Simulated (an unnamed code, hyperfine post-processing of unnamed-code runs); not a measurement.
## Na6MnCl8: paramagnetic NMR shifts

How far does Mn shift the 23Na and 35Cl resonances of Na6MnCl8 at 330 K?

Calculated with the unnamed code; DFT, r2SCAN, plane-wave PAW, default files (PAW set soft_2), collinear spin, scalar-relativistic.

**1. The starting structure**

Symmetry: Fm-3m, No. 225, cubic system. The conventional cell has a = 11.227 Å, b = 11.227 Å, c = 11.227 Å, α = 90.00°, β = 90.00°, γ = 90.00°. Mn has 6 Cl at 2.56 Å nearest. Nearest to Cl lie 1 Mn at 2.56 Å and 4 Na at 2.82 Å. Nearest to Cl lie 6 Na at 2.81 Å. Nearest to Na lie 6 Cl at 2.81 to 2.82 Å. Farther neighbours and most contacts between anions are not listed.

As a file:

```cif
data_structure
_symmetry_space_group_name_H-M 'Fm-3m'
_symmetry_Int_Tables_number 225
_cell_length_a 11.2274
_cell_length_b 11.2274
_cell_length_c 11.2274
_cell_angle_alpha 90.000
_cell_angle_beta 90.000
_cell_angle_gamma 90.000
_cell_volume 1415.26
loop_
_atom_site_label
_atom_site_type_symbol
_atom_site_symmetry_multiplicity
_atom_site_Wyckoff_symbol
_atom_site_fract_x
_atom_site_fract_y
_atom_site_fract_z
_atom_site_occupancy
Mn1 Mn 4 a 0.00000 0.00000 0.00000 1
Cl1 Cl 24 e 0.00000 0.00000 0.77200 1
Cl2 Cl 8 c 0.25000 0.25000 0.75000 1
Na1 Na 24 d 0.25000 0.25000 0.00000 1
```

The cell is an entry of the Crystallography Open Database; it need not be the form that is stable at ambient conditions. The atoms were relaxed beforehand at this level of theory at fixed cell, with all moments parallel.

**2. Saturated spin state**

The hyperfine field is read from the state with all Mn moments parallel, which stands for the saturated paramagnet.

input.yaml

```yaml
crystal:
  lattice:
    - [0.0, 5.6137, 5.6137]
    - [5.6137, 0.0, 5.6137]
    - [5.6137, 5.6137, 0.0]
  atoms:
    - { symbol: Mn, position: [0.0, 0.0, 0.0], spin: 5.0 }
    - { symbol: Cl, position: [0.7720001484, 0.7720001484, 0.2279998516] }
    - { symbol: Cl, position: [0.2279998516, 0.2279998516, 0.7720001484] }
    - { symbol: Cl, position: [0.7720001484, 0.2279998516, 0.7720001484] }
    - { symbol: Cl, position: [0.2279998516, 0.7720001484, 0.7720001484] }
    - { symbol: Cl, position: [0.2279998516, 0.7720001484, 0.2279998516] }
    - { symbol: Cl, position: [0.7720001484, 0.2279998516, 0.2279998516] }
    - { symbol: Cl, position: [0.75, 0.75, 0.75] }
    - { symbol: Cl, position: [0.25, 0.25, 0.25] }
    - { symbol: Na, position: [0.0, 0.0, 0.5] }
    - { symbol: Na, position: [0.5, 0.5, 0.0] }
    - { symbol: Na, position: [0.0, 0.5, 0.0] }
    - { symbol: Na, position: [0.0, 0.5, 0.5] }
    - { symbol: Na, position: [0.5, 0.0, 0.5] }
    - { symbol: Na, position: [0.5, 0.0, 0.0] }
magnetization:
  spin_polarized: true
kpoints:
  mp_grid: { grid: [3, 3, 3] }
scf:
  lower_state_search: "off"
  occupations: { method: fermi_dirac, width: 0.02 }
hamiltonian:
  xc: r2scan
output:
  efg:
    contact_densities: true
    quadrupole_moments_barn: { Mn: 0.33, Cl: -0.08112, Na: 0.104 }
  forces: false
  write_density: true
  write_potential: true
  elf: true
  volumetric_format: npy
```

Run with:

```bash
$ dft run input.yaml --threads 4 --pin off --max-ram 8192MiB --backend cpu --events-out ev --progress --plain --runs-dir out
```

Numbers of over 12 decimals in the logs are rounded to 6 here.

What it wrote:

```text
[a pick of lines, long numbers rounded; other set-up, energy and force rows are left out]
Functional definition: r2SCAN
Crystal: 15 atoms, lattice volume = 353.816 Å³
Basis set: ecut = 500 eV, 9089 PW (Γ), exchange–correlation on 240×240×240 points (64 copies of the dense FFT grid, shifted against one another)
Symmetry: 48 space group operations
Magnetic group: BNS 225.116 (UNI 1618), of the structure as read, at distance tolerance 7.1e-5 Å
k-points: 4 of 27
Functional: x = r2scan, c = r2scan; τ floored in thin density (d = 2e-4 eV/Å³)
SCF iter   1: F=-21440.325762 eV  HF=-21545.140725 eV  |F-HF|=1.05e2  |Δ(HF+E_count)|=         —  Δρ=1.24e-1 (↑4.71e-2 ↓1.24e-1)  dr2=1.15e2  dr2_τ=3.86e-1  dr2_m=6.82e0  M=2.172 μB ∫|m|=2.687 μB  β_m=0.30  ethr=3.10e-3  ⟨swp⟩=6.2  Hψ=2443  notcnv=0  defer=23
preconditioner: auto → Kerker (q_TF=auto, 2.294 Å⁻¹)  [metal: Δε(μ)=0.031 eV  Ē_g=11.510 eV  σ=0.020 eV  W_gap=0.33  n_scr=64 (ndim 8)  ℏωp=16.4 eV  f_vac=0.046  D(μ)=22.16/eV (n_scr^D=258)]
SCF iter   2: F=-21531.361605 eV  HF=-21536.580645 eV  |F-HF|=5.22e0  |Δ(HF+E_count)|=    8.56e0  Δρ=2.44e-2 (↑2.44e-2 ↓2.29e-2)  dr2=6.48e0  dr2_τ=2.10e-1  dr2_m=2.60e-2  M=5.000 μB ∫|m|=5.019 μB  β_m=0.30  ethr=3.10e-3  ⟨swp⟩=3.9  Hψ=1499  notcnv=0  defer=72  κ⁻¹=1.0e0(r=1)
preconditioner: auto → Resta (q_TF=auto, 2.294 Å⁻¹)  ε∞=2.8  [insulator: Δε(μ)=2.997 eV  Ē_g=12.190 eV  σ=0.020 eV  W_gap=1.00  n_scr=64 (ndim 8)  ℏωp=16.4 eV  f_vac=0.042  D(μ)=0.00/eV (n_scr^D=0)  ε∞_Penn≈2.8]
SCF iter   3: F=-21533.045728 eV  HF=-21535.019089 eV  |F-HF|=1.97e0  |Δ(HF+E_count)|=    1.56e0  Δρ=1.47e-2 (↑1.40e-2 ↓1.47e-2)  dr2=2.94e0  dr2_τ=3.12e-2  dr2_m=1.22e-2  M=5.000 μB ∫|m|=5.012 μB  β_m=1.20  ethr=3.10e-3  ⟨swp⟩=2.1  Hψ=1265  notcnv=0  defer=89
SCF iter   4: F=-21533.565591 eV  HF=-21534.422406 eV  |F-HF|=8.57e-1  |Δ(HF+E_count)|=   5.97e-1  Δρ=9.28e-3 (↑9.13e-3 ↓9.28e-3)  dr2=1.49e0  dr2_τ=1.16e-2  dr2_m=4.97e-4  M=5.000 μB ∫|m|=5.033 μB  β_m=1.20  ethr=2.35e-3  ⟨swp⟩=2.1  Hψ=796  notcnv=0  defer=89  κ⁻¹=1.0e0(r=1)
SCF iter   5: F=-21533.913440 eV  HF=-21533.960317 eV  |F-HF|=4.69e-2  |Δ(HF+E_count)|=   4.62e-1  Δρ=3.36e-3 (↑3.36e-3 ↓3.13e-3)  dr2=1.62e-1  dr2_τ=1.27e-3  dr2_m=1.45e-3  M=5.000 μB ∫|m|=5.040 μB  β_m=1.20  ethr=1.19e-3  ⟨swp⟩=2.8  Hψ=1168  notcnv=0  defer=89  κ⁻¹=1.7e-2(r=2)
SCF iter   6: F=-21533.934586 eV  HF=-21533.938816 eV  |F-HF|=4.23e-3  |Δ(HF+E_count)|=   2.15e-2  Δρ=2.27e-3 (↑2.27e-3 ↓1.99e-3)  dr2=5.59e-2  dr2_τ=4.66e-4  dr2_m=3.41e-3  M=5.000 μB ∫|m|=5.032 μB  β_m=1.20  ethr=1.29e-4  ⟨swp⟩=2.9  Hψ=1162  notcnv=0  defer=89  κ⁻¹=1.3e-2(r=3)
SCF iter   7: F=-21533.938285 eV  HF=-21533.938749 eV  |F-HF|=4.64e-4  |Δ(HF+E_count)|=   6.75e-5  Δρ=1.19e-3 (↑1.07e-3 ↓1.19e-3)  dr2=2.04e-2  dr2_τ=2.57e-4  dr2_m=1.28e-4  M=5.000 μB ∫|m|=5.032 μB  β_m=1.20  ethr=4.47e-5  ⟨swp⟩=2.4  Hψ=1217  notcnv=0  defer=90  κ⁻¹=5.8e-3(r=4)
SCF iter   8: F=-21533.941547 eV  HF=-21533.939582 eV  |F-HF|=1.97e-3  |Δ(HF+E_count)|=   8.34e-4  Δρ=4.43e-4 (↑4.43e-4 ↓4.01e-4)  dr2=2.73e-3  dr2_τ=6.55e-5  dr2_m=8.41e-5  M=5.000 μB ∫|m|=5.034 μB  β_m=1.20  ethr=1.63e-5  ⟨swp⟩=2.9  Hψ=866  notcnv=0  defer=90  κ⁻¹=1.8e-3(r=5)
SCF iter   9: F=-21533.941795 eV  HF=-21533.940996 eV  |F-HF|=7.99e-4  |Δ(HF+E_count)|=   1.41e-3  Δρ=2.65e-4 (↑2.61e-4 ↓2.65e-4)  dr2=1.12e-3  dr2_τ=2.16e-5  dr2_m=1.39e-6  M=5.000 μB ∫|m|=5.034 μB  β_m=1.20  ethr=2.18e-6  ⟨swp⟩=2.0  Hψ=975  notcnv=0  defer=90  κ⁻¹=1.0e-4(r=6)
SCF iter  10: F=-21533.942062 eV  HF=-21533.941920 eV  |F-HF|=1.42e-4  |Δ(HF+E_count)|=   9.24e-4  Δρ=7.82e-5 (↑7.82e-5 ↓7.74e-5)  dr2=1.45e-4  dr2_τ=1.23e-6  dr2_m=1.50e-6  M=5.000 μB ∫|m|=5.034 μB  β_m=1.20  ethr=8.95e-7  ⟨swp⟩=2.0  Hψ=1111  notcnv=0  defer=90  κ⁻¹=3.7e-5(r=7)
SCF iter  11: F=-21533.942069 eV  HF=-21533.942028 eV  |F-HF|=4.14e-5  |Δ(HF+E_count)|=   1.08e-4  Δρ=5.49e-5 (↑5.49e-5 ↓5.15e-5)  dr2=4.07e-5  dr2_τ=7.99e-7  dr2_m=2.33e-7  M=5.000 μB ∫|m|=5.033 μB  β_m=1.20  ethr=1.16e-7  ⟨swp⟩=2.0  Hψ=1082  notcnv=0  defer=90  κ⁻¹=5.5e-6(r=8)
SCF iter  12: F=-21533.942391 eV  HF=-21533.942373 eV  |F-HF|=1.79e-5  |Δ(HF+E_count)|=   3.45e-4  Δρ=2.46e-5 (↑2.33e-5 ↓2.46e-5)  dr2=7.41e-6  dr2_τ=2.13e-7  dr2_m=1.24e-7  M=5.000 μB ∫|m|=5.034 μB  β_m=1.20  ethr=3.26e-8  ⟨swp⟩=2.0  Hψ=1114  notcnv=0  defer=90  κ⁻¹=2.1e-6(r=8)
SCF iter  13: F=-21533.942392 eV  HF=-21533.942390 eV  |F-HF|=2.49e-6  |Δ(HF+E_count)|=   1.70e-5  Δρ=1.36e-5 (↑1.36e-5 ↓1.10e-5)  dr2=2.27e-6  dr2_τ=3.23e-8  dr2_m=2.97e-8  M=5.000 μB ∫|m|=5.034 μB  β_m=1.20  ethr=5.93e-9  ⟨swp⟩=2.0  Hψ=1041  notcnv=0  defer=90  κ⁻¹=9.1e-6(r=8)
SCF iter  14: F=-21533.942393 eV  HF=-21533.942392 eV  |F-HF|=4.19e-7  |Δ(HF+E_count)|=   2.53e-6  Δρ=7.25e-6 (↑7.25e-6 ↓5.96e-6)  dr2=5.71e-7  dr2_τ=7.51e-9  dr2_m=1.95e-8  M=5.000 μB ∫|m|=5.034 μB  β_m=1.20  ethr=1.81e-9  ⟨swp⟩=2.0  Hψ=882  notcnv=0  defer=90  κ⁻¹=6.9e-6(r=8)
SCF iter  15: F=-21533.942393 eV  HF=-21533.942393 eV  |F-HF|=1.02e-7  |Δ(HF+E_count)|=   4.32e-7  Δρ=3.11e-6 (↑3.11e-6 ↓2.67e-6)  dr2=9.12e-8  dr2_τ=1.34e-9  dr2_m=1.77e-9  M=5.000 μB ∫|m|=5.034 μB  ethr=8.00e-11  ⟨swp⟩=13.2  Hψ=3112  notcnv=0
SCF 1 converged in 15 iterations: F = -21533.942393 eV  dr2 = 9.12e-8
SCF converged after 15 iterations
Magnetization: 5.0000 μB (65.0000 up, 60.0000 down)
Absolute magnetization: 5.0336 μB (∫|ρ↑−ρ↓|, with the PAW one-centre terms)
Per-site moments (μB) at R_I (Å): [(4.475839, 1.055936), (0.031254, 1.055936), (0.031254, 1.055936), (0.031254, 1.055936), (0.031254, 1.055936), (0.031254, 1.055936), (0.031254, 1.055936), (0.000124091, 1.157826), (0.000124091, 1.157825625), (0.000442179, 1.157825625), (0.000442179, 1.157826), (0.000442179, 1.157825625), (0.000442179, 1.157826), (0.000442179, 1.157826), (0.000442179, 1.157825625)]
Free energy (F): -21533.942393 eV
Fermi energy:    4.155093 eV
--- PAW observables at the nuclei: V_zz in 10²¹ V/m², potentials from the cell's mean, atoms counted from 1 ---
  atom   1  Mn V_zz =    +0.000000   η = 0.0000   by run symmetry: forbidden   C_q = +0.0000 MHz
            electrostatic potential = -3022.216023 V   contact ρ = 87686.340216 e/Å³   contact ρ_s (e/Å³): all electrons -3.433291, valence +6.839709
  atom   2  Cl V_zz =    +3.035020   η = 0.0000   by run symmetry: allowed   C_q = -5.9531 MHz
            electrostatic potential = -1771.985400 V   contact ρ = 24059.435689 e/Å³   contact ρ_s (e/Å³): all electrons +0.474439, valence +0.445950
  atom   3  Cl V_zz =    +3.035020   η = 0.0000   by run symmetry: allowed   C_q = -5.9531 MHz
            electrostatic potential = -1771.985400 V   contact ρ = 24059.435689 e/Å³   contact ρ_s (e/Å³): all electrons +0.474439, valence +0.445950
  atom   4  Cl V_zz =    +3.035020   η = 0.0000   by run symmetry: allowed   C_q = -5.9531 MHz
            electrostatic potential = -1771.985400 V   contact ρ = 24059.435689 e/Å³   contact ρ_s (e/Å³): all electrons +0.474439, valence +0.445950
  atom   5  Cl V_zz =    +3.035020   η = 0.0000   by run symmetry: allowed   C_q = -5.9531 MHz
            electrostatic potential = -1771.985400 V   contact ρ = 24059.435689 e/Å³   contact ρ_s (e/Å³): all electrons +0.474439, valence +0.445950
  atom   6  Cl V_zz =    +3.035020   η = 0.0000   by run symmetry: allowed   C_q = -5.9531 MHz
            electrostatic potential = -1771.985400 V   contact ρ = 24059.435689 e/Å³   contact ρ_s (e/Å³): all electrons +0.474439, valence +0.445950
  atom   7  Cl V_zz =    +3.035020   η = 0.0000   by run symmetry: allowed   C_q = -5.9531 MHz
            electrostatic potential = -1771.985400 V   contact ρ = 24059.435689 e/Å³   contact ρ_s (e/Å³): all electrons +0.474439, valence +0.445950
  atom   8  Cl V_zz =    -0.000000   η = 0.0000   by run symmetry: forbidden   C_q = +0.0000 MHz
            electrostatic potential = -1772.094659 V   contact ρ = 24058.763626 e/Å³   contact ρ_s (e/Å³): all electrons +0.005244, valence +0.005069
  atom   9  Cl V_zz =    +0.000000   η = 0.0000   by run symmetry: forbidden   C_q = -0.0000 MHz
            electrostatic potential = -1772.094659 V   contact ρ = 24058.763626 e/Å³   contact ρ_s (e/Å³): all electrons +0.005244, valence +0.005069
  atom  10  Na V_zz =    +0.249506   η = 0.5649   by run symmetry: allowed   C_q = +0.6274 MHz
            electrostatic potential = -975.968330 V   contact ρ = 5892.459548 e/Å³   contact ρ_s (e/Å³): all electrons +0.011530, valence +0.010716
  atom  11  Na V_zz =    +0.249506   η = 0.5649   by run symmetry: allowed   C_q = +0.6274 MHz
            electrostatic potential = -975.968330 V   contact ρ = 5892.459548 e/Å³   contact ρ_s (e/Å³): all electrons +0.011530, valence +0.010716
  atom  12  Na V_zz =    +0.249506   η = 0.5649   by run symmetry: allowed   C_q = +0.6274 MHz
            electrostatic potential = -975.968330 V   contact ρ = 5892.459548 e/Å³   contact ρ_s (e/Å³): all electrons +0.011530, valence +0.010716
  atom  13  Na V_zz =    +0.249506   η = 0.5649   by run symmetry: allowed   C_q = +0.6274 MHz
            electrostatic potential = -975.968330 V   contact ρ = 5892.459548 e/Å³   contact ρ_s (e/Å³): all electrons +0.011530, valence +0.010716
  atom  14  Na V_zz =    +0.249506   η = 0.5649   by run symmetry: allowed   C_q = +0.6274 MHz
            electrostatic potential = -975.968330 V   contact ρ = 5892.459548 e/Å³   contact ρ_s (e/Å³): all electrons +0.011530, valence +0.010716
  atom  15  Na V_zz =    +0.249506   η = 0.5649   by run symmetry: allowed   C_q = +0.6274 MHz
            electrostatic potential = -975.968330 V   contact ρ = 5892.459548 e/Å³   contact ρ_s (e/Å³): all electrons +0.011530, valence +0.010716
--- Band table (eV; the first three rows and the last of 8) ---
  k-point 0 ↑: bands = ["-81.7167", "-50.3487", "-50.3482", "-50.3482", "-50.3482", "-50.3479", "-50.3479", "-49.2075", "-49.2075", "-49.2075", "-20.7868", "-20.7780", "-20.7780", "-20.7780", "-20.7717", "-20.7717", "-20.7717", "-20.7662", "-20.7662", "-20.7662", "-20.7582", "-20.7582", "-20.7582", "-20.7580", "-20.7580", "-20.7559", "-20.7559", "-20.7559", "-12.8023", "-12.3877", "-12.3877", "-12.3877", "-12.3086",  [...]
  k-point 1 ↑: bands = ["-81.7167", "-50.3485", "-50.3483", "-50.3481", "-50.3481", "-50.3480", "-50.3480", "-49.2075", "-49.2075", "-49.2075", "-20.7818", "-20.7766", "-20.7754", "-20.7754", "-20.7727", "-20.7695", "-20.7695", "-20.7673", "-20.7673", "-20.7655", "-20.7637", "-20.7605", "-20.7605", "-20.7584", "-20.7584", "-20.7570", "-20.7570", "-20.7566", "-12.7403", "-12.4536", "-12.3851", "-12.3851", "-12.3123",  [...]
  k-point 2 ↑: bands = ["-81.7167", "-50.3485", "-50.3482", "-50.3482", "-50.3482", "-50.3481", "-50.3479", "-49.2075", "-49.2075", "-49.2075", "-20.7804", "-20.7779", "-20.7738", "-20.7738", "-20.7703", "-20.7695", "-20.7695", "-20.7676", "-20.7667", "-20.7667", "-20.7636", "-20.7626", "-20.7601", "-20.7601", "-20.7582", "-20.7582", "-20.7580", "-20.7563", "-12.7197", "-12.4428", "-12.4013", "-12.4013", "-12.3304",  [...]
  k-point 3 ↓: bands = ["-75.2878", "-50.3483", "-50.3483", "-50.3481", "-50.3480", "-50.3479", "-50.3479", "-42.8063", "-42.8063", "-42.8063", "-20.7766", "-20.7757", "-20.7739", "-20.7725", "-20.7710", "-20.7707", "-20.7691", "-20.7676", "-20.7663", "-20.7663", "-20.7638", "-20.7626", "-20.7612", "-20.7598", "-20.7591", "-20.7583", "-20.7578", "-20.7566", "-12.6283", "-12.4035", "-12.4006", "-12.3397", "-12.2614",  [...]
```

Wall time 16 s (4 threads of Arm Neoverse V2, shared host); peak memory 1.8 GiB; 61 s of CPU time.

The cell holds 5.00 μB on 1 Mn, so S = 2.50. The contact field is B = (2μ₀/3) μB ρ_s, 7.769 T for 1 e/Å³, and A_iso = γB/(2πS) sums over all ions. The valence part leaves out the polarisation of the shells that the files keep in the core (H has none; for Li and Na most or all inner electrons count as valence):

```csv
site,atom,atoms in cell,links to Mn,field (T),valence part (T),A_iso (MHz)
Na,10,6,2 Mn through links of 95° (4),0.0896,0.0833,0.404
Cl(1),2,6,bonded to 1 Mn at 2.56 Å,3.69,3.46,6.16
Cl(2),8,2,no Mn within 3.2 Å,0.0407,0.0394,0.0681
```

Spin density in the ac plane at fractional y = 0.000, with atoms of Mn and Na within 0.2 Å of it.

Ten even steps from '_' (0.0 e/Å³) to '@' (7.6 e/Å³), each cell a mean:
```
##==..____________________________________--
..::________________________________________
____________________________________________
____________________________________________
____________________________________________
____________________________________________
____________________________________________
____________________________________________
____________________________________________
____________________________________________
____________________________________________
____________________________________________
____________________________________________
____________________________________________
____________________________________________
____________________________________________
____________________________________________
____________________________________________
____________________________________________
__________________________________________..
--______________________________________::==
@@--____________________________________..##
```
Columns run along a (7.9 Å), rows up along c (7.9 Å). Atoms in or near the plane, at fractional coordinates: Mn at (0.00, 0.00), Na at (0.00, 0.50), Na at (0.50, 0.50), Na at (0.50, 0.00).

No flip was run. Θ = 0 is used.

**3. Other levels of theory**

Spin transfer to the ligands hangs on how far the functional delocalises the open shell, so other levels show how much the fields depend on it.

Contact fields (T) with all moments parallel; times on 4 threads of Arm Neoverse V2, shared host. Each level takes the cutoff that its files ask for.

```csv
level,moment (μB),time,Na,Cl(1),Cl(2)
r2SCAN,5.00,16 s,0.0896,3.69,0.0407
LDA +U Mn 3.9 eV,5.00,5.4 s,0.106,2.41,0.0544
PBEsol,5.00,7.2 s,0.131,3.13,0.0780
```

**4. Shifts at temperature**

The shift is δ = B · g μB (S + 1) / (3 k_B (T − Θ)) with g = 2; at 330 K and Θ = 0 K one tesla gives 4749 ppm. The anisotropy is a sum over point dipoles on the Mn ions, scaled alike; on atoms bound to Mn, spin in their own p shell adds an anisotropy that this leaves out.

```csv
site,nucleus,δ_iso (ppm),reduced anisotropy (ppm),asymmetry
Na,23Na,425,1170,0.08
Cl(1),35Cl,17500,2530,0.00
Cl(2),35Cl,194,0.0,0.00
```

The reduced anisotropy is δ_zz − δ_iso, with zz the principal value farthest from δ_iso. The Weiss constant adds its own doubt: exchange couplings from semilocal functionals can miss even their sign, and a Θ lower by 100 K would lower every shift by 23 %.

23Na MAS at 4.7 T (53.0 MHz), 60 kHz, 330 K; contact and dipolar shift alone, no orbital or quadrupolar part; lines under 1.5 % of the strongest are left out. Lines of the NMR spectrum (strongest = 100):

```csv
position (ppm),label,intensity
-707.4,Na -1,8.6
425.5,Na centre,100
1558.3,Na +1,6.4
2691.2,Na +2,1.7
```

**5. What came out**

- spin of Mn: 2.50
- 23Na contact shift at 330 K, Θ = 0 K: 425 ppm
- 35Cl contact shift at 330 K, Θ = 0 K: 17500, 194 ppm

In words: At 330 K the Mn moments shift 23Na on Na by 425 ppm, 35Cl on Cl(1) by 17500 ppm and 35Cl on Cl(2) by 194 ppm, scaled with a pure Curie law. No Weiss constant was computed, so the shifts are given for a pure Curie law; each 30 K of Θ would move them by about 9 %. Over the levels shown that keep the moment, the field at Na runs from 0.0896 T (r2SCAN) to 0.131 T (PBEsol). 2 further runs of this session (trial settings, or flips that did not finish) are not shown. All this holds only well above the ordering temperature and the strongest exchange, neither of which is computed. The orbital (chemical) shift and the pseudocontact shift from g anisotropy are not included. For anions bound to the magnetic ion the point-dipole anisotropy lacks the spin in their own p orbitals, and their lines are broad and relax fast. The dipole sum is for a spherical crystallite; bulk susceptibility, which broadens real lines, and quadrupolar couplings are left out.

[Logs are printed without paths, hosts, clocks, repeated set-up lines and the standing remarks that a program may print on its own settings, such as how far it seeks lower states.]

[Hosts, paths, dates, database ids (printed as entryN), source tags and the programs' standing remarks are cut or masked in the printed files.]
